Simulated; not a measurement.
# What other settings do to the phonons of CeC (Fm-3m), part 2 of 2

Which inputs matter for the phonons of CeC (Fm-3m), and which break the run?

DFT PBEsol, scalar-relativistic, plane waves, PAW.

So far, highest frequency on the path or at a solved wavevector (cm⁻¹): step 3 (the dispersion) 448.

### 4. Test: field response on

The change under test: field response on. The response to a static field needs a gap. Against the base run the input also has no q mesh and a cap on SCF iterations.

input.yaml

```yaml
crystal:
  lattice:
    - [0.0, 2.5627255829, 2.5627255829]
    - [2.5627255829, 0.0, 2.5627255829]
    - [2.5627255829, 2.5627255829, 0.0]
  atoms:
    - { symbol: Ce, position: [0.0, 0.0, 0.0] }
    - { symbol: C, position: [0.5, 0.5, 0.5] }
kpoints:
  mp_grid: { grid: [16, 16, 16] }
hamiltonian:
  xc: pbesol
scf:
  occupations: { method: methfessel_paxton, width: 0.2 }
  max_iter: 80
output:
  eigenvalues: true
phonons:
  method: dfpt
  dielectric: true
  rigid_motions: translations
```

Launch:

```console
$ dft run input.yaml --threads 8 --pin off --max-ram 14336MiB --backend cpu --events-out ev --progress --plain --runs-dir out
```

Numbers of over 12 decimals in the logs are rounded to 6 here.

The program printed:

```text
band count auto-derived: 18 (N_el = 16.0; filled up to band 8; 12 by the electrons, moments and atoms)
Engine: dft, x86_64-unknown-linux-gnu
Pseudopotentials: kind: paw
Pseudopotential: Ce, paw, valence charge 12, recommended cutoff 420 eV (normal), Ce.paw
Pseudopotential: C, paw, valence charge 4, recommended cutoff 420 eV (normal), C.paw
Functional definition: PBEsol
  exchange = pbesol_x
  correlation = pbesol_c
Crystal: 2 atoms, lattice volume = 33.662 Å³
Basis set: ecut = 420 eV, 645 PW (Γ), exchange–correlation on 50×50×50 points (8 copies of the dense FFT grid, shifted against one another)
Bands: 18, of which v1, the nominal top of the filled ones, is band 8 counted from 1 (7 counted from 0)
Symmetry: 48 space group operations
k-points: 349 of 4096 (irreducible under 8 space group operations, time reversal used)
Non-local potential: Ce, projectors of the file, l = 0: 3, l = 1: 2, l = 2: 2, l = 3: 3
Non-local potential: C, projectors of the file, l = 0: 2, l = 1: 2, l = 2: 1
PAW form: soft (Blöchl's): semilocal exchange-correlation on the pseudo side does not see the compensation charge
PAW frozen core: Ce, regenerated for the run's functional, and the local potential with it (the file was generated under x = pbe(κ = 0.804, μ = 0.219515), c = pbe(β = 0.066725))
PAW frozen core: C, regenerated for the run's functional, and the local potential with it (the file was generated under x = pbe(κ = 0.804, μ = 0.219515), c = pbe(β = 0.066725))
PAW one-centre angular grid: Ce, 590 points (default); XC on 64 Gauss nodes
PAW one-centre angular grid: C, 110 points (default); XC on 64 Gauss nodes
Initial density: superposition of atomic densities (chi_scale 0.1, normalization cell, long waves kept (reshape's long-wave potential 0.00 eV rms))
Initial wavefunctions: pseudopotential atomic-orbital guess
Functional: x = pbesol(κ = 0.804, μ = 0.123457), c = pbesol(β = 0.046)
SCF iter   1: F=—  HF=-6736.907379 eV  |F-HF|=—  |Δ(HF+E_count)|=         —  Δρ=2.46e-1  dr2=1.71e1  ethr=3.10e-3  ⟨swp⟩=5.1  Hψ=29459  notcnv=0
preconditioner: auto → none  [metal: Δε(μ)=0.014 eV  Ē_g=14.386 eV  σ=0.200 eV  W_gap=0.06  n_scr=8 (ndim 8)  ℏωp=23.9 eV  f_vac=0.003  D(μ)=0.36/eV (n_scr^D=0)  sad-step TF]
SCF iter   2: F=—  HF=-6732.627262 eV  |F-HF|=—  |Δ(HF+E_count)|=    4.28e0  S|Δr|=    0.00e0  Δρ=1.36e-1  dr2=5.44e0  ethr=3.10e-3  ⟨swp⟩=4.0  Hψ=18577  notcnv=0  defer=767
SCF iter   3: F=—  HF=-6734.878705 eV  |F-HF|=—  |Δ(HF+E_count)|=    2.25e0  S|Δr|=    0.00e0  Δρ=4.66e-1  dr2=7.61e1  ethr=3.10e-3  ⟨swp⟩=4.0  Hψ=18040  notcnv=0  defer=817  recentre
SCF iter   4: F=—  HF=-6732.802821 eV  |F-HF|=—  |Δ(HF+E_count)|=    2.08e0  S|Δr|=    0.00e0  Δρ=1.27e-1  dr2=4.78e0  ethr=3.10e-3  ⟨swp⟩=4.0  Hψ=18099  notcnv=0  defer=268
[...]
SCF iter  10: F=—  HF=-6731.559062 eV  |F-HF|=—  |Δ(HF+E_count)|=   9.16e-3  S|Δr|=    0.00e0  Δρ=2.15e-3  dr2=1.60e-3  ethr=5.56e-4  ⟨swp⟩=2.0  Hψ=7646  notcnv=0  defer=519
SCF iter  11: F=—  HF=-6731.558881 eV  |F-HF|=—  |Δ(HF+E_count)|=   1.81e-4  S|Δr|=    0.00e0  Δρ=6.56e-4  dr2=1.46e-4  ethr=1.00e-5  ⟨swp⟩=1.1  Hψ=5886  notcnv=0  defer=510
SCF iter  12: F=—  HF=-6731.558863 eV  |F-HF|=—  |Δ(HF+E_count)|=   1.85e-5  S|Δr|=    0.00e0  Δρ=1.38e-4  dr2=2.85e-6  ethr=9.11e-7  ⟨swp⟩=1.1  Hψ=5908  notcnv=0  defer=510
SCF iter  13: F=—  HF=-6731.558864 eV  |F-HF|=—  |Δ(HF+E_count)|=   1.16e-6  S|Δr|=    0.00e0  Δρ=4.91e-5  dr2=6.33e-7  ethr=1.78e-8  ⟨swp⟩=2.2  Hψ=7430  notcnv=0  defer=510
SCF iter  14: F=—  HF=-6731.558864 eV  |F-HF|=—  |Δ(HF+E_count)|=   4.09e-7  S|Δr|=    0.00e0  Δρ=1.71e-5  dr2=6.51e-8  ethr=3.95e-9  ⟨swp⟩=1.0  Hψ=6249  notcnv=0  defer=510
SCF iter  15: F=—  HF=-6731.558864 eV  |F-HF|=—  |Δ(HF+E_count)|=   1.74e-9  S|Δr|=    0.00e0  Δρ=1.90e-6  dr2=4.43e-10  ethr=4.07e-10  ⟨swp⟩=1.8  Hψ=7117  notcnv=0  defer=510
SCF iter  16: F=-6731.558864 eV  HF=-6731.558864 eV  |F-HF|=4.55e-12  |Δ(HF+E_count)|=  1.21e-10  S|Δr|=    0.00e0  Δρ=2.33e-7  dr2=1.33e-11  ethr=1.00e-12  ⟨swp⟩=10.7  Hψ=32072  notcnv=0
SCF 1 converged in 16 iterations: F = -6731.558864 eV  dr2 = 1.33e-11
[...]
Step failed. What follows is not a result of the run: it is the report of the last solve that finished, which converged after 16 SCF iterations.
Free energy (F): -6731.558864 eV
Harris-Foulkes:  -6731.558864 eV  (|F-HF|=4.55e-12)
Internal energy: -6731.564139 eV  (E = F + TS)
E sigma→0 (E₀):  -6731.560182 eV
Entropy (-TS):   0.005275 eV (2.638 meV/atom)
Fermi energy:    13.731948 eV
--- Per-component energies (eV) ---
  E_band       = 29.277090
  E_kinetic    = 468.602821
  E_local      = -352.232478  (includes V_loc(G=0)·N_el)
  E_nonlocal   = -29.783589
  E_hartree    = 111.120415
  E_xc         = -274.837716
  E_vxc        = -313.314106  (∫ρ·V_xc dr)
  E_paw        = -5477.255689  (= ΣΔE_a)
  E_vpaw       = 33.763631  (= ΣTr[D̂ρ^β])
  E_aug_tail   = 0.000006  (compensation charges beyond the density's cutoff)
  E_ewald      = -1177.425305
  E_core_change = 0.247396  (= ΣΔE_core)
  E_smearing   = 0.005275  (= −TS)
  E_closure    = -0.000000  (closes the sum)
  Σ components = -6731.558864   (vs F -6731.558864, Δ=0.00e0)
--- Band table (eV; the first three rows and the last of 349) ---
  k-point 0: bands = [... 4 lower, 4.5915, 13.0655, 13.0655, 13.0655, 14.0330, 14.7533, 14.7533, 14.7533, ... 6 higher]
  k-point 1: bands = [... 4 lower, 4.7053, 12.9806, 13.0200, 13.0200, 14.0186, 14.7140, 14.7140, 14.7539, ... 6 higher]
  k-point 2: bands = [... 4 lower, 5.0158, 12.7179, 12.8842, 12.8842, 13.9899, 14.6282, 14.6282, 14.7555, ... 6 higher]
  k-point 348: bands = [... 4 lower, 5.5111, 11.9021, 13.5511, 13.5511, 14.2221, 14.2221, 14.5118, 14.5118, ... 6 higher]
End of that report.
Error: Γ-DFPT ε∞ and Z* are undefined for a ground state with partly filled bands, as here, since free carriers in a crystal screen a static homogeneous field. In a gapped crystal the cause is smearing tails, as with the default Fermi–Dirac width of 0.1 eV at gaps under some 2 eV. If the crystal has a gap, set `scf.occupations.method: fixed`, or, in a phonon run without `phonons.dynamical_quadrupoles`, leave `phonons [...]
```

It took 1.8 s on 8 threads of Intel Xeon 6975P-C (Granite Rapids), shared host; peak memory 0.55 GiB.

The run ended with an error after its SCF cycle had converged; no result of it is taken.

The fault put into the input: a field response asked of a metal.

### 5. Test: a typed displacement of 0.01 Å

The change under test: a typed displacement of 0.01 Å. A short step drowns in force noise and a long one picks up anharmonic terms. Against the base run the input also has finite displacements, to which this key belongs, in place of linear response, in a 2×2×2 supercell.

input.yaml, the sections that differ from step 4:

```yaml
scf:
  occupations: { method: methfessel_paxton, width: 0.2 }
phonons:
  method: fd
  supercell: [2, 2, 2]
  temperatures: { t_max: 1000, t_step: 50 }
  qpath:
    path:
      - [[0.0, 0.0, 0.0], [0.5, 0.0, 0.5], [0.625, 0.25, 0.625]]
      - [[0.375, 0.375, 0.75], [0.0, 0.0, 0.0], [0.5, 0.5, 0.5], [0.5, 0.25, 0.75], [0.5, 0.0, 0.5]]
    npoints: 10
  amplitude: 0.01
# crystal, kpoints, hamiltonian, output: as in step 4
```

The program printed:

```text
[...]
Crystal: 16 atoms, lattice volume = 269.294 Å³
Basis set: ecut = 420 eV, 5209 PW (Γ), exchange–correlation on 100×100×100 points (8 copies of the dense FFT grid, shifted against one another)
Bands: 132, of which v1, the nominal top of the filled ones, is band 64 counted from 1 (63 counted from 0)
Symmetry: 384 space group operations
k-points: 29 of 512
[...]
SCF iter   1: F=—  HF=-53852.470909 eV  |F-HF|=—  |Δ(HF+E_count)|=         —  Δρ=4.83e-7  dr2=3.64e-10  ethr=7.81e-12  ⟨swp⟩=3.0  Hψ=9729  notcnv=0  defer=12
[...]
SCF iter   2: F=-53852.470909 eV  HF=-53852.470909 eV  |F-HF|=8.00e-11  |Δ(HF+E_count)|=  6.55e-11  S|Δr|=    0.00e0  Δρ=2.37e-7  dr2=9.28e-11  ethr=1.00e-12  ⟨swp⟩=4.1  Hψ=8382  notcnv=0
SCF 1 converged in 2 iterations: F = -53852.470909 eV  dr2 = 9.28e-11
[...]
Crystal: 2 atoms, lattice volume = 33.662 Å³
Basis set: ecut = 420 eV, 645 PW (Γ), exchange–correlation on 50×50×50 points (8 copies of the dense FFT grid, shifted against one another)
Bands: 18, of which v1, the nominal top of the filled ones, is band 8 counted from 1 (7 counted from 0)
Symmetry: 48 space group operations
k-points: 145 of 4096
[...]
SCF iter   2: F=-6731.558864 eV  HF=-6731.558864 eV  |F-HF|=5.46e-12  |Δ(HF+E_count)|=   8.03e-7  S|Δr|=    0.00e0  Δρ=1.58e-7  dr2=3.47e-12  ethr=1.00e-12  ⟨swp⟩=5.9  Hψ=8511  notcnv=0
SCF 2 converged in 2 iterations: F = -6731.558864 eV  dr2 = 3.47e-12
[...]
Symmetry: 8 space group operations
k-points: 59 of 512 (time reversal used)
[...]
SCF iter   7: F=-53852.470449 eV  HF=-53852.470449 eV  |F-HF|=7.28e-11  |Δ(HF+E_count)|=  1.46e-10  S|Δr|=    0.00e0  Δρ=1.90e-7  dr2=9.96e-11  ethr=1.00e-12  ⟨swp⟩=5.1  Hψ=23050  notcnv=0
SCF 3 converged in 7 iterations: F = -53852.470449 eV  dr2 = 9.96e-11
[...]
SCF iter   7: F=-53852.470798 eV  HF=-53852.470798 eV  |F-HF|=7.28e-12  |Δ(HF+E_count)|=  1.46e-11  S|Δr|=    0.00e0  Δρ=1.09e-7  dr2=2.90e-11  ethr=1.00e-12  ⟨swp⟩=5.0  Hψ=20887  notcnv=0
SCF 4 converged in 7 iterations: F = -53852.470798 eV  dr2 = 2.90e-11
[...]
SCF converged after 2 iterations
[...]
Free energy (F): -53852.470909 eV
[...]
Internal energy: -53852.513111 eV  (E = F + TS)
E sigma→0 (E₀):  -53852.481459 eV
Entropy (-TS):   0.042203 eV (2.638 meV/atom)
Fermi energy:    13.731949 eV
[...]
--- Band table (eV; the first three rows and the last of 29) ---
  k-point 0: bands = [... 60 lower, 13.4739, 13.4739, 13.4739, 13.4739, 14.0330, 14.2963, 14.2963, 14.2963, ... 64 higher]
  k-point 1: bands = [... 60 lower, 13.4333, 13.4754, 13.4754, 13.4754, 14.0186, 14.2684, 14.2924, 14.2924, ... 64 higher]
  k-point 2: bands = [... 60 lower, 13.3020, 13.5607, 13.5607, 13.5607, 13.9798, 13.9798, 13.9798, 13.9899, ... 64 higher]
  k-point 28: bands = [... 60 lower, 13.3986, 13.3986, 13.3986, 13.3986, 13.9215, 13.9215, 13.9215, 13.9215, ... 64 higher]
--- Phonons: 2 displaced members + reference (amplitude 0.01 Å, Σ member SCF iterations 14) ---
  symmetry images taken by strict's conditions (phonons.symmetry_images: auto; settled by no image being taken that strict refuses)
  ASR residual: 1.795e-4 → 0.000e0 eV/Å²; symmetrization residual: 2.152e-4 eV/Å²
  largest component of a force at the reference: 3.5e-28 eV/Å
  ASR residual per site (eV/Å²): 1.79e-4 1.08e-4
  Γ frequencies (cm⁻¹): 0.00 0.00 0.00 108.05 108.05 108.05
[...]
```

It took 24 s on 8 threads; peak memory 3.1 GiB.

This step gave:

```
atoms in the supercell                                  : 16
sum-rule residual before enforcement                    : 1.79e-4 eV/Å²
lowest frequency on the path                            : -212.4 cm⁻¹
highest optical mode at the zone centre (no LO-TO term) : 108.0 cm⁻¹
lowest optical zone-centre mode                         : 108.0 cm⁻¹
```

Patterns of degenerate modes are one choice out of their space. Modes at Γ, with each element's share of the kinetic energy:

| mode | frequency (cm⁻¹) | symmetry | Ce % | C % |
| --- | --- | --- | --- | --- |
| 1 | 0.0 | acoustic | 92 | 8 |
| 2 | 0.0 | acoustic | 92 | 8 |
| 3 | 0.0 | acoustic | 92 | 8 |
| 4 | 108.0 | T1u | 8 | 92 |
| 5 | 108.0 | T1u | 8 | 92 |
| 6 | 108.0 | T1u | 8 | 92 |

With finite displacements and a typed displacement of 0.01 Å in place of linear response, the modes at Γ move by up to 0.2 cm⁻¹.

### 6. Test: Fermi-Dirac smearing 0.25 eV

The change under test: Fermi-Dirac smearing 0.25 eV. Smearing changes how the states near the Fermi level or the gap screen a displacement. Against the base run the input also has a 2×2×2 q mesh.

input.yaml, as its differences from that of step 5:

```diff
@@ -13,3 +13,3 @@
 scf:
-  occupations: { method: methfessel_paxton, width: 0.2 }
+  occupations: { method: fermi_dirac, width: 0.25 }
 output:
@@ -17,4 +17,4 @@
 phonons:
-  method: fd
-  supercell: [2, 2, 2]
+  method: dfpt
+  qmesh: [2, 2, 2]
   temperatures: { t_max: 1000, t_step: 50 }
@@ -25,2 +25 @@
     npoints: 10
-  amplitude: 0.01
```

The program printed:

```text
[...]
Crystal: 2 atoms, lattice volume = 33.662 Å³
Basis set: ecut = 420 eV, 645 PW (Γ), exchange–correlation on 50×50×50 points (8 copies of the dense FFT grid, shifted against one another)
Bands: 18, of which v1, the nominal top of the filled ones, is band 8 counted from 1 (7 counted from 0)
Symmetry: 48 space group operations
k-points: 145 of 4096
[...]
SCF iter   1: F=—  HF=-6731.836742 eV  |F-HF|=—  |Δ(HF+E_count)|=         —  Δρ=2.85e-2  dr2=3.43e-1  ethr=1.77e-3  ⟨swp⟩=5.0  Hψ=12804  notcnv=0
[...]
SCF iter   9: F=-6731.802816 eV  HF=-6731.802816 eV  |F-HF|=1.82e-12  |Δ(HF+E_count)|=  1.36e-11  Δρ=4.51e-8  dr2=8.55e-13  ethr=1.00e-12  ⟨swp⟩=5.7  Hψ=10374  notcnv=0
SCF 1 converged in 9 iterations: F = -6731.802816 eV  dr2 = 8.55e-13
[...]
SCF iter   6: F=-6731.802816 eV  HF=-6731.802816 eV  |F-HF|=9.09e-13  |Δ(HF+E_count)|=    0.00e0  Δρ=2.65e-9  dr2=1.56e-15  ethr=1.00e-12  ⟨swp⟩=1.2  Hψ=5931  notcnv=0
SCF 2 converged in 6 iterations: F = -6731.802816 eV  dr2 = 1.56e-15
[...]
SCF converged after 9 iterations
Free energy (F): -6731.802816 eV
[...]
Internal energy: -6731.235830 eV  (E = F + TS)
E sigma→0 (E₀):  -6731.519323 eV
Entropy (-TS):   -0.566986 eV (-283.493 meV/atom)
Fermi energy:    13.727483 eV
[...]
--- Band table (eV; the first three rows and the last of 145) ---
  k-point 0: bands = [... 4 lower, 4.5573, 13.1820, 13.1820, 13.1820, 14.3197, 15.0706, 15.0706, 15.0706, ... 6 higher]
  k-point 1: bands = [... 4 lower, 4.6730, 13.0851, 13.1266, 13.1266, 14.2980, 15.0216, 15.0216, 15.0712, ... 6 higher]
  k-point 2: bands = [... 4 lower, 4.9879, 12.7912, 12.9642, 12.9642, 14.2540, 14.9231, 14.9231, 15.0729, ... 6 higher]
  k-point 144: bands = [... 4 lower, 5.4808, 11.9052, 13.5645, 13.5645, 14.4731, 14.4731, 14.8082, 14.8082, ... 6 higher]
[...]
ASR residual: 6.213e-4 → 0.000e0 eV/Å²; symmetrization residual: 1.079e-6 eV/Å²
  ASR residual per site (eV/Å²): 6.21e-4 2.54e-4
  Γ frequencies (cm⁻¹): 0.00 0.00 0.00 87.87 87.87 87.87
--- Phonons (arbitrary-q DFPT): 3 irreducible q on the 2×2×2 mesh ---
[...]
interpolated dispersion: 62 rows × 6 modes
[...]
zero-point energy: 0.067934 eV/cell   skipped modes (ω ≤ 0): 3   left out of the sums: 4.70e-5 of the cell's modes: C_V's classical limit lies that fraction below 3 k_B per atom; for a crystal, a wire or a layer, F and S can be off by more, and a phonons.interpolated_qmesh denser along its periods is the remedy for the sampling
```

Elapsed: 29 s, on 8 threads; peak memory 2 GiB.

Numbers from this step:

| Item | Value |
| --- | --- |
| sum-rule residual before enforcement | 6.21e-4 eV/Å² |
| lowest frequency on the path | 0 cm⁻¹ |
| highest frequency on the path or at a solved wavevector | 412.2 cm⁻¹ |
| mean frequency | 182.6 cm⁻¹ |
| Debye temperature (second moment) | 366 K |
| logarithmic mean frequency | 167.4 cm⁻¹ |
| highest optical mode at the zone centre (no LO-TO term) | 87.87 cm⁻¹ |
| lowest optical zone-centre mode | 87.87 cm⁻¹ |
| lowest mode on the q mesh (acoustic modes at Γ apart) | 87.87 cm⁻¹ |
| zero-point energy per atom | 33.97 meV |
| heat capacity at 300 K | 23.21 J/(mol atoms K) |
| vibrational entropy at 300 K | 31.32 J/(mol atoms K) |

Frequencies (cm⁻¹) solved at each irreducible wavevector; negative means imaginary. Frequencies by wavevector, by row:

| q in reciprocal lattice units | star | mode 1 | mode 2 | mode 3 | mode 4 | mode 5 | mode 6 |
| --- | --- | --- | --- | --- | --- | --- | --- |
| 0 0 0 | 1 | 0 | 0 | 0 | 87.9 | 87.9 | 87.9 |
| 0 0 -0.5 | 4 | 102.4 | 102.4 | 199.7 | 251.3 | 251.3 | 412.2 |
| 0 -0.5 -0.5 | 3 | 96.9 | 96.9 | 157.2 | 165.4 | 183.9 | 183.9 |

Patterns of degenerate modes are one choice out of their space. Modes at Γ, with each element's share of the kinetic energy:

| mode | frequency (cm⁻¹) | symmetry | Ce % | C % |
| --- | --- | --- | --- | --- |
| 1 | 0.0 | acoustic | 92 | 8 |
| 2 | 0.0 | acoustic | 92 | 8 |
| 3 | 0.0 | acoustic | 92 | 8 |
| 4 | 87.9 | T1u | 8 | 92 |
| 5 | 87.9 | T1u | 8 | 92 |
| 6 | 87.9 | T1u | 8 | 92 |

With Fermi-Dirac smearing 0.25 eV the modes at Γ move by up to 20.0 cm⁻¹.

### 7. Summary of results

```yaml
highest_optical_mode_at_the_zone_centre_no_lo_to_term_base: 108 cm⁻¹
lowest_optical_zone_centre_mode_base: 108 cm⁻¹
highest_optical_mode_at_the_zone_centre_no_lo_to_term_a_typed_displacement_of_0p01_a: 108 cm⁻¹
lowest_optical_zone_centre_mode_a_typed_displacement_of_0p01_a: 108 cm⁻¹
highest_optical_mode_at_the_zone_centre_no_lo_to_term_fermi_dirac_smearing_0p25_ev: 87.9 cm⁻¹
lowest_optical_zone_centre_mode_fermi_dirac_smearing_0p25_ev: 87.9 cm⁻¹
```

**Reading.** Of the tests that ran, the largest move (20.0 cm⁻¹) comes with Fermi-Dirac smearing 0.25 eV. With field response on the run ended with an error: a field response asked of a metal. With finite displacements and a typed displacement of 0.01 Å in place of linear response, the modes at Γ move by up to 0.2 cm⁻¹. With Fermi-Dirac smearing 0.25 eV the modes at Γ move by up to 20.0 cm⁻¹. The base run itself has imaginary modes: it ran to its end, but the structure is not a minimum. With no gap, or one that is small against the smearing, the frequencies hang on the k mesh and the smearing, most of all near Kohn anomalies. The phonon runs are without spin polarisation, although Ce often carries a moment. The 4f shell is treated without a U, so valence and screening may be off. Spin-orbit coupling is left out, which can matter for the heavy elements here. These are harmonic frequencies at zero temperature: anharmonic shifts, linewidths and thermal expansion are left out.

[Logs are printed without paths, hosts, clocks, repeated set-up lines and the standing remarks that a program may print on its own settings, such as how far it seeks lower states.]

[Hosts, paths, dates, database ids (printed as entryN), source tags and the programs' standing remarks are cut or masked in the printed files.]
